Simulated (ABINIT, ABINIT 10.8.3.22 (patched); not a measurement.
# H (I4/mmm): Bethe-Salpeter spectra with ABINIT

Aim: the absorption spectrum of H (I4/mmm) with electron-hole interaction, and what each part of the kernel does.

Calculated with ABINIT 10.8.3.22 (patched build); PBEsol and many-body steps on it, plane waves.

### 1. The starting structure

The structure is tetragonal, space group I4/mmm (No. 139). The conventional cell has a = 4.318 Å, b = 4.318 Å, c = 3.707 Å, α = 90.00°, β = 90.00°, γ = 90.00°. Nearest to H lie 1 H at 0.74 Å.

The cell and positions are those that the Materials Project relaxed with its own functionals (PBE, PBE+U or r2SCAN), kept fixed.

### 2. Empty states on the mesh, 6×6×6 mesh, 28 bands

This step: ABINIT 10.8.3.22 (patched build); DFT, PBEsol, plane waves, norm-conserving pseudopotentials.

The sums over transitions need many empty states on a uniform mesh; this step solves for them.

Contents of run.abi:

```
acell 3*1.0 Angstrom
rprim 
  -2.159025810000 2.159025810000 1.853359060000
  2.159025810000 -2.159025810000 1.853359060000
  2.159025810000 2.159025810000 -1.853359060000
ntypat 1
znucl 1
natom 2
typat 1 1
xred 
  0.899945560000 0.899945560000 0.000000000000
  0.100054440000 0.100054440000 0.000000000000
pp_dirpath "pseudos"
pseudos "H.upf"
ecut 32
ngkpt 6 6 6
nshiftk 1
shiftk 0 0 0
kptopt 1
chksymbreak 0
iscf -2
irdden 1
istwfk *1
nband 28
nbdbuf 4
tolwfr 1e-09
nstep 60
prtvol 0
indata_prefix "in"
outdata_prefix "out"
tmpdata_prefix "tmp"
```

Launch:

```sh
$ abinit run.abi > log
```

Numbers of over 12 decimals in the logs are rounded to 6 here.

Log:

```text
.Version 10.8.3.22 of ABINIT. v10.8.2 released Aug 2026.

 Symmetries : space group I4/m m m (#139); Bravais tI (body-center tetrag.)
[... echo of the input left out ...]
== DATASET  1 ==================================================================
-   mpi_nproc: 1, omp_nthreads: -1 (-1 if OMP is not activated)

--- !DatasetInfo
iteration_state: {dtset: 1, }
dimensions: {natom: 2, nkpt: 30, mband: 28, nsppol: 1, nspinor: 1, nspden: 1, mpw: 2041, }
cutoff_energies: {ecut:  32.0, pawecutdg:  -1.0, }
[...]
0.56599    0.59052    0.59052    0.62949    0.63397    0.98152    1.02929    1.02929
   1.04508    1.27171    1.39101    1.52728    1.55635    1.63384    1.63384    1.64921
   1.64921    1.70241    1.70776    1.77244
 prteigrs : prtvol=0 or 1, do not print more k-points.

== END DATASET(S) ==============================================================
================================================================================

 -outvars: echo values of variables after computation  --------
            nband          28
             nkpt          30
          spgroup         139
 [... the other variables as echoed above ...]

 Calculation completed.
```

It took 17 s on 1 MPI rank of Intel Xeon 6975P-C (Granite Rapids), shared host; peak memory 0.08 GiB.

Numbers from this step:

| Item | Value |
| --- | --- |
| gap | 9.439 eV |
| k of the valence top | 0.5, 0.5, 0.5 |
| k of the conduction bottom | 0.5, 0, 0 |
| least direct gap | 9.657 eV |
| k points computed | 30 |
| lowest point of the top converged band, above the valence top | 45.31 eV |

On this mesh the gap is 9.439 eV.

The density comes from a self-consistent run that is not shown.

### 3. Screening, 6×6×6 mesh, 24 bands, screening to 98 eV

The RPA dielectric matrix is built and inverted for each q.

This step: RPA screening on PBEsol, plane waves, norm-conserving pseudopotentials.

Changes to run.abi since step 2:

```diff
@@ -20,10 +20,11 @@
 chksymbreak 0
-iscf -2
-irdden 1
 istwfk *1
-nband 28
-nbdbuf 4
-tolwfr 1e-09
-nstep 60
-prtvol 0
+occopt 1
+irdwfk 1
+optdriver 3
+nband 24
+ecuteps 3.6
+inclvkb 2
+awtr 1
+symchi 1
 indata_prefix "in"
```

Launch:

```sh
$ abinit run.abi > log
```

Log:

```text
.Version 10.8.3.22 of ABINIT. v10.8.2 released Aug 2026.

 Symmetries : space group I4/m m m (#139); Bravais tI (body-center tetrag.)
[... echo of the input left out ...]
== DATASET  1 ==================================================================
-   mpi_nproc: 1, omp_nthreads: -1 (-1 if OMP is not activated)

--- !DatasetInfo
iteration_state: {dtset: 1, }
dimensions: {natom: 2, nkpt: 30, mband: 24, nsppol: 1, nspinor: 1, nspden: 1, mpw: 2041, }
cutoff_energies: {ecut:  32.0, pawecutdg:  -1.0, }
[...]
--------------------------------------------------------------------------------
[... chi0 elements left out ...]
 For q-point:  0.000010 0.000020 0.000030
  dielectric constant =   1.2861
  dielectric constant without local fields =   1.3705

  Average fulfillment of the sum rule on Im[epsilon] for q-point    1 :     70.87  [%]
[... wings left out ...]
  q-point number  2        q = ( 0.166667, 0.000000, 0.000000) [r.l.u.]
--------------------------------------------------------------------------------
[... chi0 elements left out ...]
  Average fulfillment of the sum rule on Im[epsilon] for q-point    2 :     93.19  [%]

 [... 28 further q-points ...]
```

It took 9.3 s on 1 MPI rank; peak memory 0.17 GiB.

Numbers from this step:

| Item | Value |
| --- | --- |
| ε∞ with local fields, on this mesh, along the program's q direction | 1.286 |
| the same without local fields | 1.371 |
| plasma frequency | 8.933 eV |
| plane waves in the screening matrix | 71 |

Local fields lower ε∞ by 6 %.

### 4. Self-energy, 6×6×6 mesh, 24 bands, screening to 98 eV

The self-energy is evaluated for the states that the input lists, and the levels follow from it, in one-shot runs by the linearised quasiparticle equation.

This step: G0W0 on PBEsol, plane waves, norm-conserving pseudopotentials.

Changes to run.abi since step 3:

```diff
@@ -23,8 +23,19 @@
 irdwfk 1
-optdriver 3
+optdriver 4
 nband 24
+gwcalctyp 0
+ecutsigx 32
+symsigma 1
+nkptgw 3
+kptgw 
+  0.5000000000 0.5000000000 0.5000000000
+  0.5000000000 0.0000000000 0.0000000000
+  0.0000000000 0.0000000000 0.0000000000
+bdgw 
+  1 4
+  1 3
+  1 3
 ecuteps 3.6
-inclvkb 2
-awtr 1
-symchi 1
+irdscr 1
+ppmodel 1
 indata_prefix "in"
```

Launch:

```sh
$ abinit run.abi > log
```

Log:

```text
.Version 10.8.3.22 of ABINIT. v10.8.2 released Aug 2026.

 Symmetries : space group I4/m m m (#139); Bravais tI (body-center tetrag.)
[... echo of the input left out ...]
== DATASET  1 ==================================================================
-   mpi_nproc: 1, omp_nthreads: -1 (-1 if OMP is not activated)

--- !DatasetInfo
iteration_state: {dtset: 1, }
dimensions: {natom: 2, nkpt: 30, mband: 24, nsppol: 1, nspinor: 1, nspden: 1, mpw: 2041, }
cutoff_energies: {ecut:  32.0, pawecutdg:  -1.0, }
[...]
Band     E0 <VxcDFT>   SigX SigC(E0)      Z dSigC/dE  Sig(E)    E-E0       E
[...]
2   2.931  -5.892  -2.746  -1.191   0.921  -0.086  -4.092   1.800   4.731
        3   7.077  -9.223  -3.358  -1.578   0.890  -0.124  -5.408   3.815  10.891

== END DATASET(S) ==============================================================
================================================================================

 -outvars: echo values of variables after computation  --------
           etotal      0.0000000000E+00
            nband          24
             nkpt          30
          spgroup         139
 [... the other variables as echoed above ...]

 Calculation completed.
```

It took 4.6 s on 1 MPI rank; peak memory 0.18 GiB.

Numbers from this step:

```
G0W0 gap on the points computed              : 15.74 eV
starting gap on the mesh                     : 9.439 eV
k of the valence top                         : 0.5, 0.5, 0.5
k of the conduction bottom                   : 0.5, 0, 0
least direct G0W0 gap on the computed points : 16.01 eV
```

The gap on the mesh goes from 9.44 eV to 15.74 eV, a correction of +6.30 eV.

The gap opens by 6.301 eV; the next steps shift the empty bands rigidly by 6.301 eV. The least direct G0W0 gap is 16.011 eV, so this shift leaves the direct transitions −0.05 eV off.

### 5. Excitons

Light makes an electron and a hole together. The Bethe-Salpeter equation adds their screened attraction and their exchange, in a window of bands around the gap.

This step: Bethe-Salpeter equation on PBEsol with a scissors shift, plane waves, norm-conserving pseudopotentials.

Changes to run.abi since step 4:

```diff
@@ -23,19 +23,17 @@
 irdwfk 1
-optdriver 4
-nband 24
-gwcalctyp 0
-ecutsigx 32
-symsigma 1
-nkptgw 3
-kptgw 
-  0.5000000000 0.5000000000 0.5000000000
-  0.5000000000 0.0000000000 0.0000000000
-  0.0000000000 0.0000000000 0.0000000000
-bdgw 
-  1 4
-  1 3
-  1 3
+optdriver 99
+bs_calctype 1
+mbpt_sciss 6.301 eV
+bs_loband 1
+nband 4
+bs_exchange_term 1
+bs_coulomb_term 11
+bs_coupling 0
+bs_algorithm 1
+bs_freq_mesh 0 22 0.1 eV
+zcut 0.15 eV
 ecuteps 3.6
+ecutwfn 16
+inclvkb 2
 irdscr 1
-ppmodel 1
 indata_prefix "in"
```

Launch:

```sh
$ abinit run.abi > log
```

Log:

```text
.Version 10.8.3.22 of ABINIT. v10.8.2 released Aug 2026.

 Symmetries : space group I4/m m m (#139); Bravais tI (body-center tetrag.)
[... echo of the input left out ...]
== DATASET  1 ==================================================================
-   mpi_nproc: 1, omp_nthreads: -1 (-1 if OMP is not activated)

--- !DatasetInfo
iteration_state: {dtset: 1, }
dimensions: {natom: 2, nkpt: 30, mband: 4, nsppol: 1, nspinor: 1, nspden: 1, mpw: 758, }
cutoff_energies: {ecut:  16.0, pawecutdg:  -1.0, }
electrons: {nelect:   2.00000000E+00, charge:   0.00000000E+00, occopt:   1.00000000E+00, tsmear:   1.00000000E-02, }

 Exciton: Calculation of dielectric properties by solving the Bethe-Salpeter equation
 in frequency domain and reciprocal space on a transitions basis set.
 Based on a program developed by L. Reining, V. Olevano, F. Sottile,
 S. Albrecht, and G. Onida. Incorporated in ABINIT by M. Giantomassi.

.Using double precision arithmetic ; gwpc =  8

[... cell and pseudopotentials left out ...]
--------------------------------------------------------------------------------

 ==== K-mesh for the wavefunctions ====
 Number of points in the irreducible wedge :    30
[... list of points left out ...]
 Together with 16 symmetry operations and time-reversal symmetry
 yields   216 points in the full Brillouin Zone.

 ==== Q-mesh for the screening function ====
 Number of points in the irreducible wedge :    30
[... list of points left out ...]
 Together with 16 symmetry operations and time-reversal symmetry
 yields   216 points in the full Brillouin Zone.

 vcoul_init : cutoff-mode = AUXILIARY_FUNCTION
 q-points for optical limit:   1
     1)      0.000010    0.000020    0.000030
 setmesh: FFT mesh size selected  =    15x   15x   15
          total number of points  =         3375

 ==== Fundamental parameters for the solution of the Bethe-Salpeter equation: ====
 Algorithm: Direct diagonalization.
 Dimension of the v, W matrices,  npweps  = 71
 Cutoff for the wavefunctions,    npwwfn  = 703
 Number of k-points in the IBZ,   nkibz   = 30
 Highest empty band included,     nband   = 4
 === Spin UP ===
 Number of resonant transitions          648
 Lowest occupied state                   1
 Highest occupied state                  1
 Lowest unoccupied state                 2
 Highest unoccupied state                4
 Minimum frequency [eV]           Emin    =   0.00
 Maximum frequency [eV]           Emax    =  22.00
 Frequency step [eV]              dE      =   0.10
 Lorentzian broadening [eV]       eta     =   0.15
 RPA L0 with KS energies and KS wavefunctions
 Scissors operator energy [eV] =          6.30
 Local fields effects (v term) included
 Excitonic effects (W term) included
 Full W_GG' included
 W is read from an external SCR file
 Resonant-only calculation (Hermitian case)

 Calculating epsilon_Macro(q-->0,w), along the following directions:
 q = (  0.845906  0.000000  0.000000) [r.l.u.]
 q = (  0.000000  0.845906  0.000000) [r.l.u.]
 q = (  0.000000  0.000000  0.918315) [r.l.u.]
 q = ( -0.649347  0.649347  0.649347) [r.l.u.]
 q = (  0.649347 -0.649347  0.649347) [r.l.u.]
 q = (  0.557415  0.557415 -0.557415) [r.l.u.]
 Number of electrons calculated from density =    1.9996; Expected =    2.0000
 average of density, n =  0.008575
 r_s =    3.0308
 omega_plasma =    8.9324 [eV]

. Writing resonant excitonic Hamiltonian on file out_BSR; file size=   0.00 [Gb].
 Direct diagonalization of the resonant excitonic Hamiltonian, Matrix size= 648
. Using LAPACK sequential version.
 Excitonic eigenvalues in eV up to n=   32
  12.40076  13.52511  13.55798  13.70866  13.80119  14.11245  14.16161  14.19487
  14.25939  14.28723  14.29858  14.36122  14.37187  14.45711  14.48903  14.55315
  14.55948  14.58662  14.61961  14.62423  14.64418  14.64927  14.65906  14.67232
  14.67963  14.68957  14.69697  14.72559  14.73335  14.74277  14.74549  14.76262

 First excitonic eigenvalue=   12.40 [eV]
 Last  excitonic eigenvalue=   25.60 [eV]

 GW  direct gap      15.96  0.00 [eV]
 EXC direct gap      12.40  0.00 [eV]
 EXC binding energy   3.56  0.00 [eV]

 Excitonic eigenvalues up to the GW energy gap [eV]
  1 ( 12.40  0.00)
  2 ( 13.53  0.00)
  3 ( 13.56  0.00)
  4 ( 13.71  0.00)
  5 ( 13.80  0.00)
  6 ( 14.11  0.00)
[...]
142 ( 15.90  0.00)
143 ( 15.91  0.00)
144 ( 15.95  0.00)

 Macroscopic dielectric function:
 omega [eV] <KS_RPA_nlf>  <GW_RPA_nlf>  <BSE>
   0.0000   1.3554   0.0000   1.2316   0.0000   1.2770   0.0000
   0.1000   1.3554   0.0001   1.2316   0.0000   1.2770   0.0000
   0.2000   1.3555   0.0002   1.2317   0.0000   1.2770   0.0001
   0.3000   1.3556   0.0002   1.2317   0.0001   1.2771   0.0001
   0.4000   1.3558   0.0003   1.2317   0.0001   1.2772   0.0002
   0.5000   1.3560   0.0004   1.2318   0.0001   1.2773   0.0002
   0.6000   1.3563   0.0005   1.2319   0.0001   1.2774   0.0002
   0.7000   1.3567   0.0006   1.2320   0.0001   1.2776   0.0003
   0.8000   1.3571   0.0006   1.2321   0.0002   1.2778   0.0003
   0.9000   1.3575   0.0007   1.2322   0.0002   1.2780   0.0003

 Writing KS-RPA macroscopic dielectric function without local fields to file: out_RPA_NLF_MDF
 Writing GW-RPA macroscopic dielectric function without local fields to file: out_GW_NLF_MDF
 Writing EXC Macroscopic dielectric function to file: out_EXC_MDF

== END DATASET(S) ==============================================================
================================================================================

 -outvars: echo values of variables after computation  --------
           etotal      0.0000000000E+00
            nband           4
             nkpt          30
          spgroup         139
 [... the other variables as echoed above ...]

 Calculation completed.
```

Run time: 13 s. Hardware: 1 MPI rank; peak memory 0.07 GiB.

This step gave:

```yaml
direct_gap_of_the_transition_levels: 15.96 eV
transitions_in_the_window: 648
first_strong_exciton_over_a_fiftieth_of_the_strongest_listed: 12.40 eV
lowest_state: 12.40 eV
binding_of_the_lowest_state_below_the_direct_gap: 3.557 eV
coulomb_term_of_one_mesh_cell: 1.627 eV
```

The lowest state lies at 12.401 eV, 3.557 eV under the direct gap.

Lines within 3 meV are set at the lowest of them, and the highest group, which the list may cut short, is left out. Lines of the exciton spectrum (strongest = 100):

```csv
position (eV),"oscillator strength, relative"
12.401,100
13.525,1.5
13.558,41
13.709,17
13.801,21
14.113,0.3
14.162,1.1
14.195,17
14.259,6.3
14.287,17
14.299,6.2
14.361,17
14.372,0.4
14.457,1.3
14.489,3.0
```

The ε₂ has structure finer than the step of the table below, so its rows give means over 0.5 eV, whole bins alone (the curve runs from 0 to 21.9 eV). Peaks (eV: height): BSE 12.40: 2.05, 13.60: 1.30, 14.30: 1.46, 15.00: 1.55, 18.40: 0.813; no electron-hole interaction 16.60: 2.32, 17.60: 1.68, 19.40: 0.946; Kohn-Sham, no shift 10.30: 2.31, 11.30: 1.68, 13.10: 0.945, 15.50: 0.791.

Mean over the three Cartesian directions of q; broadening 0.15 eV; transition window only. Limits: finite bands, cutoff and mesh. ε₂ against photon energy; means over each step:

```csv
photon energy (eV),BSE,no electron-hole interaction,"Kohn-Sham, no shift"
0.5,1.9e-4,1.1e-4,4.0e-4
1.0,3.7e-4,2.2e-4,7.9e-4
1.5,5.7e-4,3.1e-4,0.00122
2.0,7.6e-4,4.2e-4,0.00167
2.5,9.8e-4,5.4e-4,0.00217
3.0,0.00120,6.7e-4,0.00273
3.5,0.00145,7.9e-4,0.00339
4.0,0.00173,9.3e-4,0.00413
4.5,0.00204,0.00106,0.00508
5.0,0.00238,0.00122,0.00622
5.5,0.00280,0.00140,0.00767
6.0,0.00327,0.00160,0.00962
6.5,0.00383,0.00180,0.0123
7.0,0.00452,0.00205,0.0162
7.5,0.00536,0.00231,0.0221
8.0,0.00644,0.00263,0.0324
8.5,0.00786,0.00300,0.0529
9.0,0.00978,0.00344,0.110
9.5,0.0125,0.00394,0.499
10.0,0.0168,0.00457,1.61
10.5,0.0239,0.00534,1.79
11.0,0.0385,0.00626,1.37
11.5,0.0800,0.00748,1.23
12.0,0.393,0.00904,0.559
12.5,1.20,0.0112,0.474
13.0,0.294,0.0142,0.720
13.5,0.922,0.0187,0.840
14.0,0.997,0.0260,0.538
14.5,1.17,0.0392,0.414
15.0,1.30,0.0683,0.486
15.5,0.965,0.175,0.655
16.0,0.688,0.959,0.443
16.5,0.421,1.87,0.330
17.0,0.551,1.54,0.256
17.5,0.667,1.40,0.178
18.0,0.677,0.905,0.159
18.5,0.704,0.436,0.0766
19.0,0.366,0.530,0.0373
19.5,0.334,0.816,0.0584
20.0,0.351,0.766,0.0153
20.5,0.239,0.506,0.0106
21.0,0.147,0.378,0.0119
21.5,0.137,0.550,0.00592
```

### 6. Triplet (no exchange term)

Changes to run.abi since step 5:

```diff
@@ -27,4 +27,4 @@
 bs_loband 1
-nband 4
-bs_exchange_term 1
+nband 3
+bs_exchange_term 0
 bs_coulomb_term 11
@@ -32,3 +32,3 @@
 bs_algorithm 1
-bs_freq_mesh 0 22 0.1 eV
+bs_freq_mesh 0 20 0.1 eV
 zcut 0.15 eV
```

Launch:

```sh
$ abinit run.abi > log
```

Log:

```text
.Version 10.8.3.22 of ABINIT. v10.8.2 released Aug 2026.

 Symmetries : space group I4/m m m (#139); Bravais tI (body-center tetrag.)
[... echo of the input left out ...]
== DATASET  1 ==================================================================
-   mpi_nproc: 1, omp_nthreads: -1 (-1 if OMP is not activated)

--- !DatasetInfo
iteration_state: {dtset: 1, }
dimensions: {natom: 2, nkpt: 30, mband: 3, nsppol: 1, nspinor: 1, nspden: 1, mpw: 758, }
cutoff_energies: {ecut:  16.0, pawecutdg:  -1.0, }
electrons: {nelect:   2.00000000E+00, charge:   0.00000000E+00, occopt:   1.00000000E+00, tsmear:   1.00000000E-02, }

 Exciton: Calculation of dielectric properties by solving the Bethe-Salpeter equation
 in frequency domain and reciprocal space on a transitions basis set.
 Based on a program developed by L. Reining, V. Olevano, F. Sottile,
 S. Albrecht, and G. Onida. Incorporated in ABINIT by M. Giantomassi.

.Using double precision arithmetic ; gwpc =  8

[... cell and pseudopotentials left out ...]
--------------------------------------------------------------------------------

 ==== K-mesh for the wavefunctions ====
 Number of points in the irreducible wedge :    30
[... list of points left out ...]
 Together with 16 symmetry operations and time-reversal symmetry
 yields   216 points in the full Brillouin Zone.

 ==== Q-mesh for the screening function ====
 Number of points in the irreducible wedge :    30
[... list of points left out ...]
 Together with 16 symmetry operations and time-reversal symmetry
 yields   216 points in the full Brillouin Zone.

 vcoul_init : cutoff-mode = AUXILIARY_FUNCTION
 q-points for optical limit:   1
     1)      0.000010    0.000020    0.000030
 setmesh: FFT mesh size selected  =    15x   15x   15
[...]
average of density, n =  0.008575
 r_s =    3.0308
 omega_plasma =    8.9324 [eV]

. Writing resonant excitonic Hamiltonian on file out_BSR; file size=   0.00 [Gb].
 Direct diagonalization of the resonant excitonic Hamiltonian, Matrix size= 432
. Using LAPACK sequential version.
 Excitonic eigenvalues in eV up to n=   32
  11.35102  13.00025  13.53604  13.63265  13.77719  14.00923  14.03466  14.16454
  14.20865  14.24316  14.30565  14.33915  14.37235  14.45567  14.48790  14.53672
  14.56064  14.57872  14.61991  14.62386  14.63365  14.64937  14.65897  14.66727
  14.67167  14.68105  14.69186  14.69746  14.72721  14.73638  14.74476  14.75521

 First excitonic eigenvalue=   11.35 [eV]
 Last  excitonic eigenvalue=   22.80 [eV]

 GW  direct gap      15.96  0.00 [eV]
 EXC direct gap      11.35  0.00 [eV]
 EXC binding energy   4.61  0.00 [eV]

 Excitonic eigenvalues up to the GW energy gap [eV]
  1 ( 11.35  0.00)
  2 ( 13.00  0.00)
  3 ( 13.54  0.00)
[...]
143 ( 15.92  0.00)
144 ( 15.95  0.00)

 Macroscopic dielectric function:
 omega [eV] <KS_RPA_nlf>  <GW_RPA_nlf>  <BSE>
   0.0000   1.3073   0.0000   1.1974   0.0000   1.2665  -0.0000
   0.1000   1.3073   0.0001   1.1974   0.0000   1.2665   0.0000
   0.2000   1.3074   0.0001   1.1974   0.0000   1.2666   0.0001
[...]
0.8000   1.3089   0.0006   1.1978   0.0002   1.2675   0.0004
   0.9000   1.3093   0.0007   1.1979   0.0002   1.2678   0.0004

 Writing KS-RPA macroscopic dielectric function without local fields to file: out_RPA_NLF_MDF
 Writing GW-RPA macroscopic dielectric function without local fields to file: out_GW_NLF_MDF
 Writing EXC Macroscopic dielectric function to file: out_EXC_MDF

== END DATASET(S) ==============================================================
================================================================================

 -outvars: echo values of variables after computation  --------
           etotal      0.0000000000E+00
            nband           3
             nkpt          30
          spgroup         139
 [... the other variables as echoed above ...]

 Calculation completed.
```

Wall time 9.3 s (1 MPI rank); peak memory 0.07 GiB.

The lowest triplet lies at 11.351 eV; without spin-orbit coupling triplets are dark, so no spectrum is read.

[end of part 1 of 3]

[Paths, hosts, dates, memory and timing lines, banners, echoed tables and standing remarks are left out of the program output.]

[Logs are printed without paths, hosts, clocks, repeated set-up lines and the standing remarks that a program may print on its own settings, such as how far it seeks lower states.]

[Runs of the session that timed out or met a known fault of the program may be left out.]

[Hosts, paths, dates, database ids (printed as entryN), source tags and the programs' standing remarks are cut or masked in the printed files.]

[G0W0 gaps are taken among the corrected bands and points alone; a level outside them can change the order at an edge.]

[Where the unnamed code stands beside ABINIT at settings called matched, ABINIT's density can come from a denser mesh and the files from another edition; pairs whose starting gaps differed by over 0.03 eV were left out, so agreement reads better than it is.]
